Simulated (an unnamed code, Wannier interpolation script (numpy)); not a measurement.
## InTe: Hall response under strain

Aim: follow the Hall conductivities of InTe as the cell is strained.

Program: the unnamed code. Level of theory: LDA, plane waves, spinors with spin–orbit coupling; Wannier interpolation. Results are calculated unless marked as measured.

Report form: the programs' logs are mostly left out.

### Step 1. Starting point

The structure is cubic, space group Fm-3m (No. 225). Conventional cell: a = 6.160 Å, b = 6.160 Å, c = 6.160 Å, α = 90.00°, β = 90.00°, γ = 90.00°. Nearest to In lie 6 Te at 3.08 Å. Nearest to Te lie 6 In at 3.08 Å. Farther neighbours and most contacts between anions are not listed.

The cell is taken from the Crystallography Open Database. 

### Step 2. Self-consistent run, the unnamed code

A spin Hall current needs spin–orbit coupling here, so the states are spinors from the start. The run fixes the density and the energy scale for the windows of the Wannier step. A path through the zone is solved too, as a test for the model.

File input.yaml:

```yaml
crystal:
  lattice:
    - [0.0, 3.08, 3.08]
    - [3.08, 0.0, 3.08]
    - [3.08, 3.08, 0.0]
  atoms:
    - { symbol: In, position: [0.0, 0.0, 0.0] }
    - { symbol: Te, position: [0.5, 0.5, 0.5] }
kpoints:
  mp_grid: { grid: [6, 6, 6] }
  band_path:
    path:
      - [0.0, 0.0, 0.0]
      - [0.5, 0.0, 0.5]
      - [0.625, 0.25, 0.625]
      - [0.375, 0.375, 0.75]
      - [0.0, 0.0, 0.0]
      - [0.5, 0.5, 0.5]
    npoints: 15
scf:
  occupations: { method: fermi_dirac, width: 0.05 }
  n_extra_bands: 9
  max_iter: 120
hamiltonian:
  xc: lda
magnetization:
  noncollinear: true
  spin_orbit: true
output:
  write_bands: true
  eigenvalues: true
checkpoint:
  write: ck
```

Command:

```bash
$ dft run input.yaml --threads 4 --pin off --max-ram 9216MiB --backend cpu --events-out ev --progress --plain --runs-dir out
```

Wall time 5.3 s (4 threads of AMD EPYC 9R14 (Zen 4), shared host); peak memory 0.62 GiB.

Read from the output:

```yaml
fermi_energy: 9.349 eV
```

The run, held to time reversal, converged; its Fermi energy lies at 9.35 eV on this program's zero.

### Step 3. Overlaps and projections

Hall sums need up to millions of k-points, far too many to solve directly. Wannier functions carry the Hamiltonian from a coarse mesh to any point. States in the frozen window are kept exactly on the mesh, and the wide outer window gives the s and p orbitals states to project on.

Trial orbitals: In 5s, In 5p, Te 5s and Te 5p (16 spinor functions). The windows are counted from the Fermi energy of the run before: outer to 12.3 eV above it, frozen to 1.9 eV.

input.yaml, the sections that differ from step 2:

```yaml
kpoints:
  mp_grid: { grid: [6, 6, 6] }
checkpoint:
  read: ck
output:
  wannier:
    kmesh: [4, 4, 4]
    projections:
      - { species: In, l: s, shell: 5 }
      - { species: In, l: p, shell: 5 }
      - { species: Te, l: s, shell: 5 }
      - { species: Te, l: p, shell: 5 }
    seedname: w
    disentanglement: { window: [-3.25, 21.7], frozen_window: [-3.25, 11.28] }
# crystal, scf, hamiltonian, magnetization: as in step 2
```

It took 8.4 s on 4 threads; peak memory 0.66 GiB.

The run wrote the overlaps, projections and energies for the next step.

### Step 4. Berry-phase sums

Now the model is summed over the zone. Several meshes show the convergence; the finer ones use the symmetry of the state to skip equivalent points.

A script picks the subspace from the projections, lowers the spread by a short descent, and takes spin and orbital operators from the orthonormalised projections. Pairs of states closer than 0.02 eV are damped in the spin and orbital sums (the key broadening serves the optics alone). Meshes are rounded to multiples of the Wannier mesh, and the results are averaged over the point group, which imposes its zeros and equalities. The tops of the windows are set anew from the energies on the Wannier mesh. 

File berry.in:

```
seed = w
model = projections
fermi_energy = 9.34949
temperature = 300
threads = 4
electrons = 9
meshes = 28 28 28  60 60 60  88 88 88
reduce_mesh = true
outer_window = -3.25 19.39
frozen_window = -3.25 11.53
subspace_iterations = 15
spread_steps = 150
start = atomic
broadening = 0.05
bands_file = bands.tsv
path = 0 0 0  0.5 0 0.5  0.625 0.25 0.625  0.375 0.375 0.75  0 0 0  0.5 0.5 0.5
check_window = 1.5
```

Command:

```bash
$ python berry.py berry.in
```

Run time: 8.7 s. Hardware: 4 threads; peak memory 0.15 GiB.

Counting electrons on the dense mesh moves the Fermi energy by +178 meV from the typed one; the mesh and smearing of the self-consistent run and the miss of the model all enter. All sums of the script use the moved value.

The model follows the run's bands within 1.5 eV of the Fermi energy to 16 meV r.m.s. and 49 meV at worst, inside the 50 and 400 meV that were set as limits.

On the meshes from coarse to fine the spin Hall component z:xy at 300 K reads 67, 67 and 67 (hbar/e) S/cm. The last step changes it by under 1 %, so at the Fermi energy the sum has settled for this model.

T = 300 K, mesh [88, 88, 88]. The spin Hall conductivity, z:xy = x:yz = y:zx by shift of the Fermi energy, zero at the neutral filling:

shift of the Fermi energy (eV), spin Hall conductivity, z:xy = x:yz = y:zx ((hbar/e) S/cm) and a bar from the least value:
```
    -1.50        338 ################
    -1.35        215 #########
    -1.20         76 #
    -1.05         71 
    -0.95         72 
    -0.80         73 
    -0.65         72 
    -0.50         70 
    -0.35         69 
    -0.20         67 
    -0.05         66 
     0.00         67 
     0.05         67 
     0.20         72 
     0.35         85 #
     0.50         98 ##
     0.65        118 ###
     0.80        147 #####
     0.95        193 ########
     1.05        251 ###########
     1.20        458 ########################
     1.35        566 ##############################
     1.50        440 ######################
```

### Step 5. SCF on spinors, the unnamed code

The cell is changed (axial strain -0.040, counted from the unstrained cell), and the chain is run anew.

The cell differs from the one that the last finished run ended in (a 4.356 → 4.316 Å, b 4.356 → 4.316 Å, c 4.356 → 4.446 Å, α 60.0 → 59.0°, β 60.0 → 59.0°, γ 60.0 → 62.0°).

input.yaml, the sections that differ from step 3:

```yaml
crystal:
  lattice:
    - [0.0, 3.14351184, 2.9568]
    - [3.14351184, 0.0, 2.9568]
    - [3.14351184, 3.14351184, 0.0]
  atoms:
    - { symbol: In, position: [0.0, 0.0, 0.0] }
    - { symbol: Te, position: [0.5, 0.5, 0.5] }
kpoints:
  mp_grid: { grid: [6, 6, 6] }
  band_path:
    path:
      - [0.0, 0.0, 0.0]
      - [0.0, 0.5, 0.5]
      - [0.25, 0.75, 0.5]
      - [0.0, 0.5, 0.0]
      - [0.0, 0.0, 0.0]
      - [0.5, 0.5, 0.0]
    npoints: 15
output:
  write_bands: true
  eigenvalues: true
checkpoint:
  write: ck
# scf, hamiltonian, magnetization: as in step 3
```

Command:

```bash
$ dft run input.yaml --threads 4 --pin off --max-ram 9216MiB --backend cpu --events-out ev --progress --plain --runs-dir out
```

It took 6.1 s on 4 threads; peak memory 0.64 GiB; 23 s of CPU time.

This step gave:

* Fermi energy: 9.444 eV

The run, held to time reversal, converged; its Fermi energy lies at 9.44 eV on this program's zero.

### Step 6. The Wannier set

The Wannier step is made anew for this run.

Trial orbitals: In 5s, In 5p, Te 5s and Te 5p (16 spinor functions). The windows are counted from the Fermi energy of the run before: outer to 12.8 eV above it, frozen to 2.0 eV.

input.yaml, the sections that differ from step 5:

```yaml
kpoints:
  mp_grid: { grid: [6, 6, 6] }
checkpoint:
  read: ck
output:
  wannier:
    kmesh: [4, 4, 4]
    projections:
      - { species: In, l: s, shell: 5 }
      - { species: In, l: p, shell: 5 }
      - { species: Te, l: s, shell: 5 }
      - { species: Te, l: p, shell: 5 }
    seedname: w
    disentanglement:
      window: [-3.25, 22.2]
      frozen_window: [-3.25, 11.47]
      conv_tol: 1.0e-07
      mix: 0.5
    minimise: true
    conv_tol: 1.0e-05
    max_iter: 1500
    write_tb: true
# crystal, scf, hamiltonian, magnetization: as in step 5
```

Wall time 13 s (4 threads); peak memory 0.68 GiB.

Read from the output:

| Quantity | Value |
| --- | --- |
| gauge-invariant spread | 25.14 Å² |
| total spread | 31.39 Å² |
| line searches of the spread | 69 |
| subspace iterations | 36 |
| mean miss of frozen states between mesh points | 0.01187 eV |

The run warns that some states missed the solver's threshold; the test on the path below shows whether that reached the model.

### Step 7. Sums over the zone

The script again builds its own model from the overlaps and sums it.

File berry.in:

```
seed = w
model = projections
fermi_energy = 9.44432
temperature = 300
threads = 4
electrons = 9
meshes = 28 28 28  60 60 60  88 88 88
reduce_mesh = true
outer_window = -3.25 19.97
frozen_window = -3.25 11.72
subspace_iterations = 15
spread_steps = 150
start = atomic
broadening = 0.1
bands_file = bands.tsv
path = 0 0 0  0 0.5 0.5  0.25 0.75 0.5  0 0.5 -0  0 0 0  0.5 0.5 0
check_window = 1.5
```

Command:

```bash
$ python berry.py berry.in
```

It took 15 s on 4 threads; peak memory 0.2 GiB.

Counting electrons on the dense mesh moves the Fermi energy by +55 meV from the typed one; the mesh and smearing of the self-consistent run and the miss of the model all enter. All sums of the script use the moved value.

The model follows the run's bands within 1.5 eV of the Fermi energy to 28 meV r.m.s. and 110 meV at worst, inside the 50 and 400 meV that were set as limits.

On the meshes from coarse to fine the spin Hall component z:xy at 300 K reads 70, 70 and 70 (hbar/e) S/cm. The last step changes it by under 1 %, so at the Fermi energy the sum has settled for this model.

### Step 8. The state with spin–orbit coupling, the unnamed code

The cell is changed (volume strain +0.060, counted from the unstrained cell), and the chain is run anew.

The cell differs from the one that the last finished run ended in (a 4.316 → 4.441 Å, b 4.316 → 4.441 Å, α 59.0 → 60.0°, β 59.0 → 60.0°, γ 62.0 → 60.0°; other edges change by under 0.2 %).

input.yaml, the sections that differ from step 6:

```yaml
crystal:
  lattice:
    - [0.0, 3.14040749, 3.14040749]
    - [3.14040749, 0.0, 3.14040749]
    - [3.14040749, 3.14040749, 0.0]
  atoms:
    - { symbol: In, position: [0.0, 0.0, 0.0] }
    - { symbol: Te, position: [0.5, 0.5, 0.5] }
kpoints:
  mp_grid: { grid: [6, 6, 6] }
  band_path:
    path:
      - [0.0, 0.0, 0.0]
      - [0.5, 0.0, 0.5]
      - [0.625, 0.25, 0.625]
      - [0.375, 0.375, 0.75]
      - [0.0, 0.0, 0.0]
      - [0.5, 0.5, 0.5]
    npoints: 15
output:
  write_bands: true
  eigenvalues: true
checkpoint:
  write: ck
# scf, hamiltonian, magnetization: as in step 6
```

Command:

```bash
$ dft run input.yaml --threads 4 --pin off --max-ram 9216MiB --backend cpu --events-out ev --progress --plain --runs-dir out
```

Run time: 5.8 s. Hardware: 4 threads; peak memory 0.63 GiB; 21 s of CPU time.

Read from the output:

| Quantity | Value |
| --- | --- |
| Fermi energy | 8.469 eV |

The run, held to time reversal, converged; its Fermi energy lies at 8.47 eV on this program's zero.

### Step 9. The Wannier set

Trial orbitals: In 5s, In 5p, Te 5s and Te 5p (16 spinor functions). The windows are counted from the Fermi energy of the run before: outer to 12.0 eV above it, frozen to 2.0 eV.

input.yaml, the sections that differ from step 8:

```yaml
kpoints:
  mp_grid: { grid: [6, 6, 6] }
checkpoint:
  read: ck
output:
  wannier:
    kmesh: [4, 4, 4]
    projections:
      - { species: In, l: s, shell: 5 }
      - { species: In, l: p, shell: 5 }
      - { species: Te, l: s, shell: 5 }
      - { species: Te, l: p, shell: 5 }
    seedname: w
    disentanglement:
      window: [-3.73, 20.51]
      frozen_window: [-3.73, 10.48]
      conv_tol: 1.0e-07
      mix: 1.0
    minimise: true
    conv_tol: 1.0e-05
    max_iter: 1500
    write_tb: true
# crystal, scf, hamiltonian, magnetization: as in step 8
```

It took 9.7 s on 4 threads; peak memory 0.67 GiB.

This step gave:

```
gauge-invariant spread      : 25.43 Å²
total spread                : 31.70 Å²
line searches of the spread : 73
subspace iterations         : 16
```

The run warns that some states missed the solver's threshold; the test on the path below shows whether that reached the model.

### Step 10. Interpolation on dense meshes

File berry.in:

```
seed = w
model = projections
fermi_energy = 8.46930
temperature = 300
threads = 4
electrons = 9
meshes = 28 28 28  56 56 56  88 88 88
reduce_mesh = true
outer_window = -3.73 18.11
frozen_window = -3.73 10.73
subspace_iterations = 15
spread_steps = 150
start = atomic
broadening = 0.1
bands_file = bands.tsv
path = 0 0 0  0.5 0 0.5  0.625 0.25 0.625  0.375 0.375 0.75  0 0 0  0.5 0.5 0.5
check_window = 1.5
```

Command:

```bash
$ python berry.py berry.in
```

It took 8.6 s on 4 threads; peak memory 0.15 GiB.

Counting electrons on the dense mesh moves the Fermi energy by +145 meV from the typed one; the mesh and smearing of the self-consistent run and the miss of the model all enter. All sums of the script use the moved value.

The model follows the run's bands within 1.5 eV of the Fermi energy to 15 meV r.m.s. and 56 meV at worst, inside the 50 and 400 meV that were set as limits.

On the meshes from coarse to fine the spin Hall component z:xy at 300 K reads 72, 72 and 72 (hbar/e) S/cm. The last step changes it by under 1 %, so at the Fermi energy the sum has settled for this model.

### Step 11. The runs together

```
                 run  spin Hall conductivity ((hbar/e) S/cm)  miss along the path near the Fermi energy, r.m.s. (eV)  core-minutes
          unstrained                                      67                                                  0.0159           1.5
 axial strain -0.040                                      70                                                  0.0275           2.2
volume strain +0.060                                      72                                                  0.0154           1.6
```

The runs together, line z:xy. Table of spin Hall conductivity, z:xy by shift of the Fermi energy, zero at the neutral filling; values in (hbar/e) S/cm:

```
shift of the Fermi energy (eV)  unstrained  axial strain -0.040  volume strain +0.060
                         -1.50         338                  335                   447
                         -1.40         264                  277                   385
                         -1.35         215                  250                   352
                         -1.25        94.9                  203                   276
                         -1.20        76.3                  178                   222
                         -1.10        70.7                  144                   100
                         -1.00        71.6                  125                  78.7
                         -0.95        72.2                  117                  78.5
                         -0.85        72.8                  105                  80.1
                         -0.75        72.6                 95.8                    81
                         -0.70        72.3                 92.1                  80.9
                         -0.60        71.4                   86                  80.1
                         -0.55        70.9                 83.4                  79.5
                         -0.45        69.8                 78.8                    78
                         -0.35        68.6                 75.2                  76.3
                         -0.30        68.1                 73.6                  75.5
                         -0.20        67.1                 71.2                  73.8
                         -0.10        66.5                 69.8                  72.4
                         -0.05        66.5                 69.7                  71.9
                          0.00        66.6                 70.4                  71.6
                          0.05        67.1                 72.2                  71.5
                          0.10          68                 74.8                  71.9
                          0.20          72                 78.4                  75.3
                          0.30        80.8                 81.5                  80.6
                          0.35          85                 83.3                  82.8
                          0.45        93.3                 88.1                  88.1
                          0.55         104                 95.3                  95.2
                          0.60         111                  100                  99.2
                          0.70         126                  112                   109
                          0.75         136                  120                   115
                          0.85         159                  141                   128
                          0.95         193                  179                   145
                          1.00         218                  215                   156
                          1.10         300                  351                   188
                          1.20         458                  445                   269
                          1.25         528                  458                   304
                          1.35         566                  421                   310
                          1.40         557                  392                   292
                          1.50         440                  371                   209
```

The three components z:xy, x:yz and y:zx, in (ħ/e) S/cm:

```
                 run  z:xy  x:yz  y:zx
          unstrained    67    67    67
 axial strain -0.040    70    66    63
volume strain +0.060    72    72    72
```

### Step 12. Results

| Item | Value |
| --- | --- |
| spin Hall conductivity z:xy, unstrained | 67 (hbar/e) S/cm |
| spin Hall conductivity z:xy, axial strain -0.040 | 70 (hbar/e) S/cm |
| spin Hall conductivity z:xy, volume strain +0.060 | 72 (hbar/e) S/cm |

The component that moves most, y:zx, spans 63 to 72 (ħ/e) S/cm over the 3 runs whose values stand, and z:xy spans 67 to 72. Atoms moved with the cell and were not relaxed. Some of the Wannier steps also ran the program's own minimisation, which adds to their cost and isn't used in the sums. Axial strain changes the main axis by the stated share at fixed volume. Only the intrinsic part is computed; wherever there are carriers, scattering adds side-jump and skew parts of either sign.

[Logs and program files are shortened in this print: banners, set-up blocks, solver, clock and traceback lines can be left out without a mark of their own.]

[Logs are printed without paths, hosts, clocks, repeated set-up lines and the standing remarks that a program may print on its own settings, such as how far it seeks lower states.]

[Hosts, paths, dates, database ids (printed as entryN), source tags and the programs' standing remarks are cut or masked in the printed files.]

[Where a cell is said to come from a database of computed structures, the database is the Materials Project.]

[Lattice constants of own cells that a recipe calls measured were typed without a cited source.]
